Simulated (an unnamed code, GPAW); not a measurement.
**Energy-loss spectra of SiS2 (model structure) at finite momentum**

What would EELS show for SiS2 (model structure) at finite q? The cell was made here by substitution or stacking, whether or not such a phase is known. The cell is first relaxed with the unnamed code.

Calculated with GPAW 26.7.0; DFT, LDA, plane-wave PAW (GPAW data sets), scalar-relativistic, RPA, finite momentum transfer.

### Step 1. Set-up

The cell holds 3 atoms: 2 S and 1 Si. Its edges and angles: a = 3.402 Å, b = 3.402 Å, c = 29.282 Å, α = 90.0°, β = 90.0°, γ = 90.0°. All Ge replaced by Si in a single layer of GeS2. Vacuum lies along c. The height across the vacuum is the one that the program set for its solve, not the one typed.

### Step 2. Relaxation

The structure was built or cut out here, so it is relaxed before any spectrum is computed.

This step: DFT, LDA, plane-wave PAW, default files, scalar-relativistic, relaxation (unnamed code).

input.yaml

```yaml
crystal:
  lattice:
    - [3.40175097, 0.0, 0.0]
    - [0.0, 3.40175097, 0.0]
    - [0.0, 0.0, 18.80997154]
  atoms:
    - { symbol: S, position: [0.0, 0.0, 0.57286028] }
    - { symbol: S, position: [0.5, 0.5, 0.42713972] }
    - { symbol: Si, position: [0.0, 0.5, 0.5] }
  periodic: [true, true, false]
kpoints:
  mp_grid: { grid: [7, 7, 1] }
scf:
  occupations: { method: fermi_dirac, width: 0.05 }
hamiltonian:
  xc: lda
output:
  forces: true
  stress: true
relax:
  f_tol: 0.02
  max_steps: 50
  cell: {}
```

Command:

```sh
dft run input.yaml --threads 1 --pin off --max-ram 4096MiB --backend cpu --events-out ev --progress --plain --runs-dir out
```

Numbers of over 12 decimals in the logs are rounded to 6 here.

What it wrote:

```text
[...]
--- Relaxed structure (4 steps of the walk, 4 accepted, 1 SCFs on fresh bases) ---
  F+E_penalty+E_count = -2349.37615344 eV   max|allowed force component| = 1.527e-2 eV/Å   (the final SCF, on the basis selected at the relaxed cell)
  cell:  # Å, volume = 322.9574 Å³
    - [3.321026, 0, 0]
    - [0, 3.321026, 0.0]
    - [0, 0.0, 29.281999]
  atoms:
    - { symbol: S, position: [0, 0, 0.367166] }
    - { symbol: S, position: [0.5, 0.5, 0.275207] }
    - { symbol: Si, position: [0, 0.5, 0.321187] }
[key lines of the parts left out:]
SCF converged after 6 iterations
Free energy (F): -2349.376153 eV
Fermi energy:    -4.858008 eV
P = ½ c Tr σ = -0.0213 N/m
```

Run time: 13 s. Hardware: 1 thread of Arm Neoverse V2, shared host; peak memory 0.36 GiB.

With the open boundary the program solves in a cell lengthened to 29.3 Å along the normal; volumes below are of that cell.

The steps of the relaxation:

```
step  energy less that of the first step (eV)  largest force component (eV/Å)  volume (Å³)
   1                                   0.0000                          0.6641       338.85
   2                                  -0.0590                          0.2421       329.14
   3                                  -0.0691                          0.0077       321.46
   4                                  -0.0693                          0.0152       322.96
  5*                                  -0.0690                          0.0153       322.96
```

Relaxation steps marked * repeat the geometry before them on a plane-wave basis chosen anew for their cell, so energy and pressure can jump there.

Forces are held to the 8 operations that the run works with; a distortion that breaks them can't arise in this run.

```csv
cell as run,before,after,change
a (Å),3.402,3.321,-2.4 %
b (Å),3.402,3.321,-2.4 %
```

The atoms that moved most (Å, along periodic axes as changes of fractional coordinates times the final cell, across vacuum about the mean position):

```
atom     dx     dy      dz  length
  S1  0.000  0.000  -0.024   0.024
  S2  0.000  0.000   0.024   0.024
```

Final coordinates:

```
S Si
1.0
     3.32103    0.00000    0.00000
     0.00000    3.32103    0.00000
     0.00000    0.00000   29.28200
S Si
2 1
Direct
  0.00000 0.00000 0.36717
  0.50000 0.50000 0.27521
  0.00000 0.50000 0.32119
```

The relaxation ends with a largest force component of 0.015 eV/Å.

### Step 3. Ground state

The self-consistent density comes first; it also tells whether there is a gap, which decides the occupations and the need for a Drude term.

This step: DFT, LDA, plane-wave PAW (GPAW data sets), scalar-relativistic, ground state (GPAW 26.7.0).

The cell differs from the one that the last finished run ended in (c 29.282 → 18.810 Å).

gs.py

```python
from ase import Atoms
from ase.dft.bandgap import bandgap
from gpaw import GPAW, PW, FermiDirac

atoms = Atoms(['S', 'S', 'Si'],
              cell=[[3.321025982000, 0.000000000000, 0.000000000000],
                    [0.000000000000, 3.321025982000, 0.000000000000],
                    [0.000000000000, 0.000000000000, 18.809971540000]],
              scaled_positions=[[1.000000000000, 0.000000000000, 0.571577754700],
                                [0.500000000000, 0.500000000000, 0.428422245300],
                                [1.000000000000, 0.500000000000, 0.500000000000]],
              pbc=[True, True, False])
atoms.calc = GPAW(mode=PW(450), xc='LDA', kpts={'size': (7, 7, 1), 'gamma': True},
                  occupations=FermiDirac(0.05), maxiter=150, txt='gs.txt')
print('energy (eV)', atoms.get_potential_energy())
print('Fermi level (eV)', atoms.calc.get_fermi_level())
print('valence electrons', atoms.calc.get_number_of_electrons())
print('gap (eV)', bandgap(atoms.calc, output=None)[0])
print('direct gap (eV)', bandgap(atoms.calc, direct=True, output=None)[0])
atoms.calc.write('gs.gpw')
```

Command:

```sh
OMP_NUM_THREADS=1 python gs.py
```

What it wrote:

```text
__  _  _
 | _ |_)|_||  |
 |__||  | ||/\| - 26.7.0

Versions:
  Python: 3.12.14
  ASE:    3.29.0
  Numpy:  2.5.5
  Scipy:  1.18.1
  Libxc:  7.0.0

Input parameters:
  mode=PW(ecut=450.000000),
  kpts=MonkhorstPack(size=(7, 7, 1), gamma=True),
  maxiter=150,
  occupations=Occupations(name='fermi-dirac', width=0.05, fixmagmom=False),
  xc=XC(name='LDA')

Diagonalizing LCAO Hamiltonian
Converting LCAO to pw mode
[...]
|         10 |         3.646 |     0.000 |
|         11 |         3.646 |     0.000 |

Gap: 1.556 eV
Transition (v -> c):
  (s=0, k=3, n=7, [0.00, 0.43, 0.00]) -> (s=0, k=0, n=8, [0.00, 0.00, 0.00])
Direct/indirect transitions are different
Direct gap: 2.107 eV
Transition at: (s=0, k=0, n=7, [0.00, 0.00, 0.00])
vacuum-level: 3.022  # V

--- standard output ---
energy (eV) -16.917081
Fermi level (eV) -1.836518
valence electrons 16.0
gap (eV) 1.555995
direct gap (eV) 2.107135
[key lines of the parts left out:]
Converged in 11 steps
Free energy:     -16.917081
dipole moment: (-17.824790, -10.631055, -0.000010)  # |e|*Ang
```

This step gave:

```
energy                 : -16.92 eV
Fermi energy           : -1.837 eV
gap on the k-mesh      : 1.556 eV
direct gap on the mesh : 2.107 eV
electrons              : 16
```

There is a gap, 1.56 eV on this mesh (points off the mesh can give less).

### Step 4. Bands for the response

At the fixed density, many empty bands are solved on the mesh of the response, since the spectrum sums over them.

This step: DFT, LDA, plane-wave PAW (GPAW data sets), scalar-relativistic, bands at fixed density (GPAW 26.7.0).

nscf.py

```python
from ase.dft.bandgap import bandgap
from gpaw import GPAW, FermiDirac

calc = GPAW('gs.gpw').fixed_density(kpts={'size': (20, 20, 1), 'gamma': True}, nbands=50, convergence={'bands': 44},
                                    occupations=FermiDirac(0.001), txt='nscf.txt')
print('gap (eV)', bandgap(calc, output=None)[0])
print('direct gap (eV)', bandgap(calc, direct=True, output=None)[0])
print('top band over the Fermi level (eV)', min(calc.get_eigenvalues(kpt=k)[43] for k in range(len(calc.get_ibz_k_points()))) - calc.get_fermi_level())
calc.write('full.gpw', mode='all')
```

Command:

```sh
OMP_NUM_THREADS=1 python nscf.py
```

What it wrote:

```text
Diagonalizing LCAO Hamiltonian
Converting LCAO to pw mode
convergence criteria:
- Maximum integral of absolute [eigenst]ate change: 4e-08 eV^2 / valence electron
maximum number of iterations: 150

SCF iterations
|iter     |      energy | eigst |  dens |
|iter:   1||             | +3.64 |       |
|iter:   2||             | +2.27 |       |
|iter:   3||             | +1.24 |       |
[...]
|iter:  14||             | -6.57 |       |
|iter:  15||             | -7.05 |       |
|iter:  16||             | -7.42c|       |
SCF steps: 16
  __  _  _
 | _ |_)|_||  |
 |__||  | ||/\| - 26.7.0

Versions:
  Python: 3.12.14
  ASE:    3.29.0
  Numpy:  2.5.5
  Scipy:  1.18.1
  Libxc:  7.0.0

Input parameters:
  mode=PW(ecut=450.000000),
  convergence={'bands': 44},
  gpts=array([18, 18, 96]),
  kpts=MonkhorstPack(size=(20, 20, 1), gamma=True),
  maxiter=150,
  nbands=50,
  occupations=Occupations(name='fermi-dirac', width=0.001, fixmagmom=False),
  parallel={},
  xc=XC(name='LDA')

--- standard output ---
gap (eV) 1.521483
direct gap (eV) 2.107135
top band over the Fermi level (eV) 16.627279
```

Read-outs, printed or worked out from the files:

```
gap on the k-mesh : 1.521 eV
```

### Step 5. Loss at finite momentum

At finite momentum transfer the loss function −Im 1/ε shows plasmons and single-particle transitions.

This step: DFT, LDA, plane-wave PAW (GPAW data sets), scalar-relativistic, RPA, finite momentum transfer (GPAW 26.7.0).

eels.py

```python
import numpy as np
from gpaw.response.df import DielectricFunction

df = DielectricFunction('full.gpw', frequencies={'type': 'nonlinear', 'domega0': 0.03, 'omega2': 8},
                        ecut=30,
                        eta=0.05,
                        nbands=44,
                        truncation='2D',
                        txt='df.txt')
for i, q_c in enumerate([[0.0500000000, 0.0000000000, 0.0000000000], [0.1000000000, 0.0000000000, 0.0000000000], [0.2000000000, 0.0000000000, 0.0000000000], [0.3500000000, 0.0000000000, 0.0000000000], [0.5000000000, 0.0000000000, 0.0000000000]]):
    df.get_eels_spectrum(xc='RPA', q_c=np.array(q_c), filename=f'eels_{i}.csv')
```

Command:

```sh
OMP_NUM_THREADS=1 python eels.py
```

What it wrote:

```text
Using integrator: PointIntegrator
NonLinearFrequencyDescriptor(from 0.000 to 35.755 eV, 419 points)
Nonperiodic BCs:  [False False  True]
Using integrator: PointIntegrator
NonLinearFrequencyDescriptor(from 0.000 to 35.755 eV, 419 points)
Nonperiodic BCs:  [False False  True]

Calculating chi0 body with:
    Ground state adapter containing:
    Number of spins: 1
    Number of kpoints: 400
    Number of irreducible kpoints: 121
    Number of completely occupied states: 8
    Number of partially occupied states: 8

    Linear response parametrization:
    q_c: [0.05, 0.0, 0.0]
    Number of frequency points: 419
    Planewave cutoff: 30.0
    Number of bands: 44
    Number of planewaves: 87
    Broadening (eta): 0.05

Integrating chi0 body.

Symmetries of q_c:
    Direct symmetries (Uq -> q): 2
    Indirect symmetries (TUq -> q): 2
In total 4 allowed symmetries.

220 groups of equivalent kpoints. 45.000000% reduction.

Integral kind: spectral function
```

Numbers from this step:

| Item | Value |
| --- | --- |
| centre of weight of the strongest loss peak in the window | 11.07 eV |

The loss function −Im 1/ε(q,E) has structure finer than the step of the table below, so its rows give means over 0.5 eV, whole bins alone (the curve runs from 0 to 16.5 eV). Peaks (eV: height): q = 0.09 Å⁻¹ 6.71: 1.22, 9.35: 1.25, 10.24: 1.69, 11.40: 1.37; q = 0.19 Å⁻¹ 6.93: 0.506, 12.26: 1.06, 13.51: 1.14; q = 0.38 Å⁻¹ 14.04: 0.712, 15.83: 0.799; q = 0.66 Å⁻¹ 6.99: 0.175, 9.48: 0.170; q = 0.95 Å⁻¹ 6.82: 0.136, 8.70: 0.155, 9.62: 0.151, 12.67: 0.155.

The momentum lies along (1.00, 0.00, 0.00); shown as far as the bands summed reach, 17 eV; for a sheet the height is as the program scales it. Table of loss function −Im 1/ε(q,E) by energy loss; means over each step:

```csv
energy loss (eV),q = 0.09 Å⁻¹,q = 0.19 Å⁻¹,q = 0.38 Å⁻¹,q = 0.66 Å⁻¹,q = 0.95 Å⁻¹
0.5,4.2e-4,2.3e-4,1.2e-4,8.4e-5,6.8e-5
1.0,8.8e-4,4.7e-4,2.5e-4,1.7e-4,1.4e-4
1.5,0.00143,7.4e-4,4.0e-4,2.7e-4,2.2e-4
2.0,0.00256,0.00111,5.9e-4,4.0e-4,3.2e-4
2.5,0.0110,0.00263,9.4e-4,5.9e-4,5.6e-4
3.0,0.0158,0.00676,0.00173,0.00132,0.00114
3.5,0.0168,0.00966,0.00315,0.00340,0.00216
4.0,0.0337,0.0173,0.0107,0.00630,0.00416
4.5,0.0478,0.0294,0.0181,0.0119,0.00726
5.0,0.0943,0.0515,0.0364,0.0195,0.0126
5.5,0.186,0.0770,0.0560,0.0331,0.0245
6.0,0.490,0.133,0.0805,0.0712,0.0661
6.5,0.821,0.274,0.0924,0.103,0.104
7.0,0.887,0.413,0.143,0.149,0.117
7.5,0.625,0.373,0.165,0.1000,0.106
8.0,0.739,0.329,0.188,0.0914,0.0875
8.5,0.805,0.389,0.183,0.135,0.129
9.0,0.865,0.418,0.209,0.146,0.137
9.5,1.09,0.467,0.233,0.153,0.137
10.0,1.32,0.630,0.238,0.149,0.121
10.5,1.36,0.738,0.280,0.128,0.108
11.0,1.11,0.769,0.338,0.135,0.138
11.5,1.27,0.854,0.369,0.165,0.135
12.0,1.22,0.939,0.435,0.191,0.131
12.5,1.12,1.00,0.462,0.227,0.146
13.0,0.974,0.973,0.522,0.221,0.141
13.5,0.891,1.09,0.539,0.246,0.135
14.0,0.709,1.01,0.643,0.278,0.157
14.5,0.546,0.840,0.640,0.291,0.153
15.0,0.488,0.771,0.654,0.282,0.158
15.5,0.396,0.671,0.669,0.311,0.161
16.0,0.331,0.549,0.751,0.362,0.178
```

### Step 6. What came out

| Quantity | Value |
| --- | --- |
| centre of weight of the strongest loss peak in the window (loss at finite momentum, q = 0.10 per Å) | 11.1 eV |

In words: At q = 0.09 Å⁻¹ the loss function has distinct maxima near 9.4 eV, 10.2 eV, 11.4 eV and 12.0 eV. Heights and fine structure depend on the k-mesh and the broadening typed. The window ends at 17 eV, and stronger loss can lie above it. Excitons are missing, and the LDA gap sets the onset of loss too low as a rule.

[Machine, clock and banner lines and Python warnings are left out of the logs.]

[Logs are printed without paths, hosts, clocks, repeated set-up lines and the standing remarks that a program may print on its own settings, such as how far it seeks lower states.]

[Hosts, paths, dates, database ids (printed as entryN), source tags and the programs' standing remarks are cut or masked in the printed files.]
